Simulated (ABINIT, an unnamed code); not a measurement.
# Do two plane-wave codes agree on ZrSe3 (P2_1/m)?, part 2 of 2

Wanted: a cross-check of GW on ZrSe3 (P2_1/m) between programs and kinds of potentials.

ABINIT 10.8.3 and the unnamed code; LDA and many-body steps on it, plane waves. Known limits of the many-body steps: not at the basis limit; no spin-orbit coupling; coarse k mesh.

So far. Step 3 (Screening, 2×4×1 mesh, 209 bands, screening to 114.3 eV): Local fields lower ε∞ by 14 %. On a Γ-centred mesh this coarse the value itself is usually too large, while a short band sum pulls it down. Step 4 (ABINIT, norm-conserving, Godby-Needs plasmon pole): The gap on the mesh goes from 0.29 eV to 0.79 eV, a correction of +0.50 eV.

## 5. The unnamed code, norm-conserving, Godby-Needs plasmon pole

This step: unnamed code; G0W0 on LDA, plane waves, norm-conserving pseudopotentials.

G0W0 replaces the xc potential by the self-energy, built once from these orbitals. Only a window of levels is corrected, while the sums run over the empty bands that the input names.

File input.yaml:

```yaml
crystal:
  lattice:
    - [5.4109, 0.0, 0.0]
    - [0.0, 3.7488, 0.0]
    - [-1.2294209091, 0.0, 9.3636349901]
  atoms:
    - { symbol: Zr, position: [0.285, 0.25, 0.656] }
    - { symbol: Zr, position: [0.715, 0.75, 0.344] }
    - { symbol: Se, position: [0.762, 0.25, 0.554] }
    - { symbol: Se, position: [0.238, 0.75, 0.446] }
    - { symbol: Se, position: [0.456, 0.25, 0.174] }
    - { symbol: Se, position: [0.544, 0.75, 0.826] }
    - { symbol: Se, position: [0.888, 0.25, 0.169] }
    - { symbol: Se, position: [0.112, 0.75, 0.831] }
kpoints:
  mp_grid: { grid: [2, 4, 1] }
hamiltonian:
  xc: lda
  pseudopotentials: { kind: nc, accuracy: stringent }
scf:
  occupations: { method: fixed }
gw:
  n_empty_bands: 125
  ecut_chi: 114.29
  qp_bands: [v2, c2]
  qp_kpoints: [[0.0, 0.0, 0.0], [0.5, 0.0, 0.0]]
  screening: { model: godby_needs }
  pair_densities: pseudo
  plasmon_pole_fit_frequency: 34.9228
basis:
  ecutwfc: 1306.15
```

Command:

```
$ dft run input.yaml --threads 16 --pin off --max-ram 29491MiB --backend cpu --events-out ev --progress --plain --runs-dir out
```

Numbers of over 12 decimals in the logs are rounded to 6 here.

Output:

```text
Warning: basis.ecutwfc = 1306.15 eV is below the records' recommended 1414.992085 eV, and the density's cutoff is lower with it unless basis.ecutrho_ratio is high enough to keep the records' density cutoff: compare with a run at a higher cutoff
Engine: dft, aarch64-unknown-linux-gnu
Pseudopotentials: kind: nc
Pseudopotential: Zr, nc, valence charge 12, recommended cutoff 952.398519 eV (normal), Zr.nc.paw (PseudoDojo's, or run here from an input of PseudoDojo's; its table is named by hamiltonian.pseudopotentials.accuracy)
Pseudopotential: Se, nc, valence charge 24, recommended cutoff 1414.992085 eV (normal), Se.nc.paw (PseudoDojo's, or run here from an input of PseudoDojo's; its table is named by hamiltonian.pseudopotentials.accuracy)
Functional definition: SPW92
  exchange = slater_x
  correlation = pw_c
Crystal: 8 atoms, lattice volume = 189.936 Å³
Basis set: ecut = 1306.15 eV, 20347 PW (Γ)
Bands: 101, of which v1, the nominal top of the filled ones, is band 84 counted from 1 (83 counted from 0)
Symmetry: 4 space group operations
Space group: P21/m (ITA 11), of the structure as read, at distance tolerance 5.7e-5 Å
k-points: 6 of 8
Non-local potential: Zr, projectors of the file, l = 0: 2, l = 1: 2, l = 2: 2
Non-local potential: Se, projectors of the file, l = 0: 2, l = 1: 2, l = 2: 2
Initial density: superposition of atomic densities (chi_scale 0.1, normalization cell, long waves kept (reshape's long-wave potential 0.68 eV rms))
Initial wavefunctions: pseudopotential atomic-orbital guess
Functional: x = slater, c = lda
SCF iter   1: F=—  HF=-58536.962237 eV  |F-HF|=—  |Δ(HF+E_count)|=         —  Δρ=1.31e-1  dr2=1.74e2  ethr=3.10e-3  ⟨swp⟩=4.8  Hψ=1835  notcnv=0  defer=88
preconditioner: auto → Resta (q_TF=auto, 2.673 Å⁻¹)  ε∞=4.9  [insulator: Δε(μ)=0.200 eV  Ē_g=9.029 eV  n_scr=62 (ndim 8)  ℏωp=17.9 eV  f_vac=0.090  ε∞_Penn≈4.9]
SCF iter   2: F=—  HF=-58522.317684 eV  |F-HF|=—  |Δ(HF+E_count)|=    1.46e1  Δρ=5.68e-2  dr2=1.36e1  ethr=3.10e-3  ⟨swp⟩=4.0  Hψ=1388  notcnv=0  defer=90
SCF iter   3: F=—  HF=-58519.798960 eV  |F-HF|=—  |Δ(HF+E_count)|=    2.52e0  Δρ=2.82e-2  dr2=2.08e0  ethr=3.10e-3  ⟨swp⟩=2.5  Hψ=757  notcnv=0  defer=85
SCF iter   4: F=—  HF=-58520.449367 eV  |F-HF|=—  |Δ(HF+E_count)|=   6.50e-1  Δρ=3.64e-2  dr2=8.82e0  ethr=1.24e-3  ⟨swp⟩=3.5  Hψ=1032  notcnv=0  defer=89  recentre
SCF iter   5: F=—  HF=-58519.274882 eV  |F-HF|=—  |Δ(HF+E_count)|=    1.17e0  Δρ=4.95e-3  dr2=5.74e-2  ethr=1.24e-3  ⟨swp⟩=2.8  Hψ=909  notcnv=0  defer=90
SCF iter   6: F=—  HF=-58519.259292 eV  |F-HF|=—  |Δ(HF+E_count)|=   1.56e-2  Δρ=8.14e-4  dr2=1.74e-3  ethr=3.42e-5  ⟨swp⟩=2.7  Hψ=887  notcnv=0  defer=90
SCF iter   7: F=—  HF=-58519.259681 eV  |F-HF|=—  |Δ(HF+E_count)|=   3.90e-4  Δρ=6.67e-4  dr2=2.96e-3  ethr=1.04e-6  ⟨swp⟩=2.0  Hψ=691  notcnv=0  defer=90
SCF iter   8: F=—  HF=-58519.259305 eV  |F-HF|=—  |Δ(HF+E_count)|=   3.76e-4  Δρ=2.41e-4  dr2=3.53e-4  ethr=1.04e-6  ⟨swp⟩=2.0  Hψ=630  notcnv=0  defer=90
SCF iter   9: F=—  HF=-58519.259253 eV  |F-HF|=—  |Δ(HF+E_count)|=   5.17e-5  Δρ=5.97e-5  dr2=1.56e-5  ethr=2.10e-7  ⟨swp⟩=2.0  Hψ=633  notcnv=0  defer=86
SCF iter  10: F=—  HF=-58519.259251 eV  |F-HF|=—  |Δ(HF+E_count)|=   2.39e-6  Δρ=1.29e-5  dr2=7.23e-7  ethr=9.30e-9  ⟨swp⟩=2.0  Hψ=853  notcnv=0  defer=86
SCF iter  11: F=-58519.259251 eV  HF=-58519.259251 eV  |F-HF|=5.92e-9  |Δ(HF+E_count)|=   9.36e-8  Δρ=2.56e-6  dr2=1.15e-8  ethr=5.95e-11  ⟨swp⟩=12.8  Hψ=2862  notcnv=0
SCF 1 converged in 11 iterations: F = -58519.259251 eV  dr2 = 1.15e-8
NSCF: frozen V_eff on 6 k-points
G₀W₀ screening: q 1/6
[... further progress lines ...]
NSCF: frozen V_eff on 1 k-points
NSCF: frozen V_eff on 1 k-points
[...]
SCF converged after 11 iterations
Free energy (F): -58519.259251 eV
Harris-Foulkes:  -58519.259251 eV  (|F-HF|=5.92e-9)
Internal energy: -58519.259251 eV  (E = F + TS)
E sigma→0 (E₀):  -58519.259251 eV
Fermi energy:    10.331516 eV
--- Per-component energies (eV) ---
  E_band       = -9641.496904
  E_kinetic    = 24615.199739
  E_local      = -61673.221105  (includes V_loc(G=0)·N_el)
  E_nonlocal   = -14114.914798
  E_hartree    = 23768.943800
  E_xc         = -5824.933856
  E_vxc        = -6006.448419  (∫ρ·V_xc dr)
  E_ewald      = -25290.333031
  E_smearing   = -0.000000  (= −TS)
  E_closure    = -0.000000  (closes the sum)
  Σ components = -58519.259251   (vs F -58519.259251, Δ=0.00e0)
--- Band table (eV; the first three rows and the last of 6) ---
  k-point 0: bands = [... 80 lower, 9.6708, 9.7924, 10.2205, 10.3315, 10.9767, 11.3397, 12.9817, 13.1679, ... 13 higher]
  k-point 1: bands = [... 80 lower, 9.0538, 9.1351, 9.3312, 9.4569, 12.0970, 12.2945, 13.0119, 13.1376, ... 13 higher]
  k-point 2: bands = [... 80 lower, 8.6448, 8.6448, 9.1988, 9.1988, 12.7211, 12.7211, 13.1107, 13.1107, ... 13 higher]
  k-point 5: bands = [... 80 lower, 8.5166, 8.5166, 9.0363, 9.0363, 10.9035, 10.9035, 12.7562, 12.7562, ... 13 higher]
--- G₀W₀: ω_p = 34.9228 eV, 8 q-points, 125 empty bands' worth ---
  eigenvalues of the whole cell's RPA ε∞ on this k-mesh (on a slab, of 1 + 4πα/V) = 8.1505, 18.6426, 20.1301; static W/v taken at q = 0 is 0.071538
  GN-PPA: 871226/2225659 pairs with Re ω̃² < 0 across q-mesh
  bands read: the sum over 209 bands ends inside a degenerate multiplet in 2 slots, whose members it reads at an even weight; the widest, k=2: bands 209 to 210 (counted from 1) at 1/2 each
    ik  band        ε_KS         Σx   Σc(E_QP)       V_xc       Z   E_QP_lin       E_QP  E_QP is
     0    83     10.2205   -16.5157     1.8391   -15.0823  0.7929    10.6255    10.6263  root
     0    84     10.3315   -17.1819     2.2276   -15.3446  0.7935    10.7210    10.7218  root
     0    85     10.9767    -8.4005    -4.0000   -13.2651  0.7966    11.8453    11.8412  root
     0    86     11.3397    -8.1137    -4.5878   -13.6863  0.7932    12.3314    12.3245  root
     3    83      9.9884   -16.9199     2.2051   -15.0192  0.7924    10.2923    10.2928  root
     3    84     10.0647   -16.8868     2.1295   -15.0722  0.7926    10.3790    10.3795  root
     3    85     10.6525   -10.0388    -3.1164   -14.0963  0.7914    11.5979    11.5936  root
     3    86     10.9985   -10.1151    -3.2586   -14.3865  0.7907    12.0168    12.0113  root
```

Elapsed: 20 s, on 16 threads of Arm Neoverse V2, shared host; peak memory 3.5 GiB.

Reading the cycles: dr2 is the Hartree energy of the density residual (eV), the measure of convergence; HF is the Harris–Foulkes estimate of the energy, which meets the free energy F at convergence.

This step gave:

- G0W0 gap on the points computed: 0.8717 eV
- starting gap on the mesh: 0.3210 eV
- Z at the valence top: 0.7935
- Z at the conduction bottom: 0.7914
- k of the valence top: 0, 0, 0
- k of the conduction bottom: -0.5, 0, 0
- gap by the linearised equation: 0.8769 eV

Against G0W0 in ABINIT (2×4×1 mesh, 209 bands, screening to 114.3 eV, Godby-Needs plasmon pole), the gap moves by +0.084 eV.

## 6. The unnamed code, PAW, contour deformation

This step: G0W0 on LDA, plane waves, PAW.

Edit input.yaml of step 5 so:

```diff
@@ -18,3 +18,2 @@
   xc: lda
-  pseudopotentials: { kind: nc, accuracy: stringent }
 scf:
@@ -26,6 +25,2 @@
   qp_kpoints: [[0.0, 0.0, 0.0], [0.5, 0.0, 0.0]]
-  screening: { model: godby_needs }
-  pair_densities: pseudo
-  plasmon_pole_fit_frequency: 34.9228
-basis:
-  ecutwfc: 1306.15
+  screening: { model: contour_deformation }
```

Output:

```text
[...]
Crystal: 8 atoms, lattice volume = 189.936 Å³
Basis set: ecut = 420 eV, 3689 PW (Γ)
Bands: 72, of which v1, the nominal top of the filled ones, is band 60 counted from 1 (59 counted from 0)
Symmetry: 4 space group operations
[...]
k-points: 6 of 8
[...]
SCF iter   1: F=—  HF=-40462.723649 eV  |F-HF|=—  |Δ(HF+E_count)|=         —  Δρ=7.26e-3  dr2=9.88e-2  ethr=1.77e-3  ⟨swp⟩=4.3  Hψ=1512  notcnv=0  defer=41
[...]
SCF iter   8: F=-40462.702036 eV  HF=-40462.702036 eV  |F-HF|=1.27e-8  |Δ(HF+E_count)|=   4.27e-8  Δρ=2.58e-6  dr2=2.35e-8  ethr=8.33e-11  ⟨swp⟩=9.5  Hψ=1551  notcnv=0
SCF 1 converged in 8 iterations: F = -40462.702036 eV  dr2 = 2.35e-8
[...]
NSCF: frozen V_eff on 6 k-points
G₀W₀ screening: q 1/6
[... further progress lines ...]
[...]
SCF converged after 8 iterations
Free energy (F): -40462.702036 eV
[...]
Internal energy: -40462.702036 eV  (E = F + TS)
E sigma→0 (E₀):  -40462.702036 eV
Fermi energy:    9.303806 eV
[...]
--- Band table (eV; the first three rows and the last of 6) ---
  k-point 0: bands = [... 56 lower, 8.6459, 8.7671, 9.1933, 9.3038, 9.9511, 10.3142, 11.9534, 12.1399, ... 8 higher]
  k-point 1: bands = [... 56 lower, 8.0274, 8.1098, 8.3063, 8.4312, 11.0702, 11.2683, 11.9848, 12.1093, ... 8 higher]
  k-point 2: bands = [... 56 lower, 7.6196, 7.6196, 8.1733, 8.1733, 11.6938, 11.6938, 12.0847, 12.0847, ... 8 higher]
  k-point 5: bands = [... 56 lower, 7.4905, 7.4905, 8.0113, 8.0113, 9.8737, 9.8737, 11.7286, 11.7286, ... 8 higher]
--- G₀W₀: contour deformation, 8 samples at zero and on the imaginary axis and 1 off it, 8 q-points, 125 empty bands' worth ---
[...]
0    59      9.1933   -17.5849     1.8208   -16.1531  0.7437     9.5789     9.5823  root
     0    60      9.3038   -18.1574     2.2015   -16.2736  0.7464     9.6191     9.6215  root
     0    61      9.9511    -9.7283    -4.0970   -14.7247  0.7429    10.8983    10.8505  root
     0    62     10.3142    -9.6655    -4.7558   -15.4358  0.7319    11.4019    11.3287  root
     3    59      8.9620   -17.9025     2.1926   -15.9698  0.7411     9.2200     9.2219  root
     3    60      9.0384   -17.8911     2.1177   -16.0506  0.7412     9.3135     9.3156  root
     3    61      9.6236   -10.9078    -3.2158   -14.9377  0.7282    10.4850    10.4378  root
     3    62      9.9696   -11.0446    -3.4151   -15.2893  0.7178    10.8739    10.7992  root
```

Run time: 8.7 s. Hardware: 16 threads; peak memory 1.1 GiB.

Numbers from this step:

```yaml
g0w0_gap_on_the_points_computed: 0.8164 eV
starting_gap_on_the_mesh: 0.3198 eV
z_at_the_valence_top: 0.7464
z_at_the_conduction_bottom: 0.7282
k_of_the_valence_top: 0, 0, 0
k_of_the_conduction_bottom: -0.5, 0, 0
gap_by_the_linearised_equation: 0.8659 eV
```

Against G0W0 in ABINIT (2×4×1 mesh, 209 bands, screening to 114.3 eV, Godby-Needs plasmon pole), the gap moves by +0.028 eV.

## 7. The unnamed code, norm-conserving, contour deformation

This step: G0W0 on LDA, plane waves, norm-conserving pseudopotentials.

Edit input.yaml of step 6 so:

```diff
@@ -18,2 +18,3 @@
   xc: lda
+  pseudopotentials: { kind: nc, accuracy: stringent }
 scf:
@@ -26 +27,4 @@
   screening: { model: contour_deformation }
+  pair_densities: pseudo
+basis:
+  ecutwfc: 1306.15
```

Output:

```text
[...]
Crystal: 8 atoms, lattice volume = 189.936 Å³
Basis set: ecut = 1306.15 eV, 20347 PW (Γ)
Bands: 101, of which v1, the nominal top of the filled ones, is band 84 counted from 1 (83 counted from 0)
Symmetry: 4 space group operations
[...]
k-points: 6 of 8
[...]
0    85     10.9767    -8.4005    -4.0147   -13.2651  0.7430    11.8629    11.8265  root
     0    86     11.3397    -8.1137    -4.6307   -13.6863  0.7321    12.3330    12.2815  root
     3    83      9.9884   -16.9199     2.2035   -15.0192  0.7413    10.2887    10.2912  root
     3    84     10.0647   -16.8868     2.1318   -15.0722  0.7414    10.3792    10.3818  root
     3    85     10.6525   -10.0388    -3.2100   -14.0963  0.7286    11.5476    11.4999  root
     3    86     10.9985   -10.1151    -3.4100   -14.3865  0.7181    11.9376    11.8600  root
[key lines of the parts left out:]
SCF converged after 11 iterations
Free energy (F): -58519.259251 eV
Fermi energy:    10.331516 eV
```

Wall time 22 s (16 threads); peak memory 3.6 GiB.

This step gave:

* G0W0 gap on the points computed: 0.7982 eV
* starting gap on the mesh: 0.3210 eV
* k of the valence top: 0, 0, 0
* k of the conduction bottom: -0.5, 0, 0
* gap by the linearised equation: 0.8490 eV

Against G0W0 in the unnamed code (2×4×1 mesh, 185 bands, screening to 114.29 eV, contour deformation), the gap moves by −0.018 eV.

## 8. Side by side

Times are wall times on the hardware named with each run, good to a factor of about two. A run's time includes the screening step that it read.

| run | mesh | bands | screening cutoff (eV) | DFT gap (eV) | gap on the mesh (eV) | direct (eV) | ε∞ used | time |
| --- | --- | --- | --- | --- | --- | --- | --- | --- |
| ABINIT, norm-conserving, Godby-Needs plasmon pole | 2×4×1 | 209 | 114.3 | 0.292 | 0.788 | 1.028 | 17.05 | - |
| unnamed code, norm-conserving, Godby-Needs plasmon pole | 2×4×1 | 209 | 114.29 | 0.321 | 0.872 | - | 15.64 | 20 s |
| unnamed code, PAW, contour deformation | 2×4×1 | 185 | 114.29 | 0.320 | 0.816 | - | 15.63 | 8.7 s |
| unnamed code, norm-conserving, contour deformation | 2×4×1 | 209 | 114.29 | 0.321 | 0.798 | - | 15.64 | 22 s |

## 9. What came out

| Item | Value |
| --- | --- |
| ABINIT, norm-conserving, Godby-Needs plasmon pole | 0.788 eV |
| unnamed code, norm-conserving, Godby-Needs plasmon pole | 0.872 eV |
| unnamed code, PAW, contour deformation | 0.816 eV |
| unnamed code, norm-conserving, contour deformation | 0.798 eV |
| known limits | not at the basis limit; no spin-orbit coupling; coarse k mesh |

unnamed code, norm-conserving, Godby-Needs plasmon pole lies +0.084 eV from ABINIT, norm-conserving, Godby-Needs plasmon pole; the starts differ by +0.029 eV and the shifts by +0.054 eV. The unnamed code solves the quasiparticle equation for its root while ABINIT linearises it; linearised, the unnamed code gives 0.877 eV, +0.089 eV from ABINIT. The unnamed code, PAW, contour deformation lies +0.028 eV from ABINIT, norm-conserving, Godby-Needs plasmon pole; the starts differ by +0.028 eV and the shifts by +0.0002 eV. The unnamed code solves the quasiparticle equation for its root while ABINIT linearises it; linearised, the unnamed code gives 0.866 eV, +0.078 eV from ABINIT. The unnamed code, norm-conserving, contour deformation lies +0.010 eV from ABINIT, norm-conserving, Godby-Needs plasmon pole; the starts differ by +0.029 eV and the shifts by −0.019 eV. The unnamed code solves the quasiparticle equation for its root while ABINIT linearises it; linearised, the unnamed code gives 0.849 eV, +0.061 eV from ABINIT. Rows with PAW differ in potentials and in the treatment of core-valence exchange; only pairs with norm-conserving files and the same frequency model test the programs themselves. The unnamed code builds its density on the GW mesh itself and its time holds the whole chain; ABINIT read a density from a denser mesh. Bands and cutoff are finite, so the gap is not at the basis limit. The miss can reach some tenths of an eV and take either sign; the mesh is an error of its own. In the G0W0 runs levels were corrected at 2 k points alone, so a gap called «on the mesh» is the least over those, and an edge elsewhere would be missed. The 2×4×1 mesh is coarse for this cell (its supercell is 9 Å along the shortest edge). The RPA ε∞ on it, from the LDA start, is 8.15, 18.64 and 20.13; such meshes misread the long-range screening, most where the gap is narrow. The many-body steps are scalar-relativistic: spin-orbit coupling is not in them.

[Paths, hosts, dates, memory and timing lines, banners, echoed tables and standing remarks are left out of the program output.]

[Logs are printed without paths, hosts, clocks, repeated set-up lines and the standing remarks that a program may print on its own settings, such as how far it seeks lower states.]

[Runs of the session that timed out or met a known fault of the program may be left out.]

[Hosts, paths, dates, database ids (printed as entryN), source tags and the programs' standing remarks are cut or masked in the printed files.]

[G0W0 gaps are taken among the corrected bands and points alone; a level outside them can change the order at an edge.]

[Where the unnamed code stands beside ABINIT at settings called matched, ABINIT's density can come from a denser mesh and the files from another edition; pairs whose starting gaps differed by over 0.03 eV were left out, so agreement reads better than it is.]
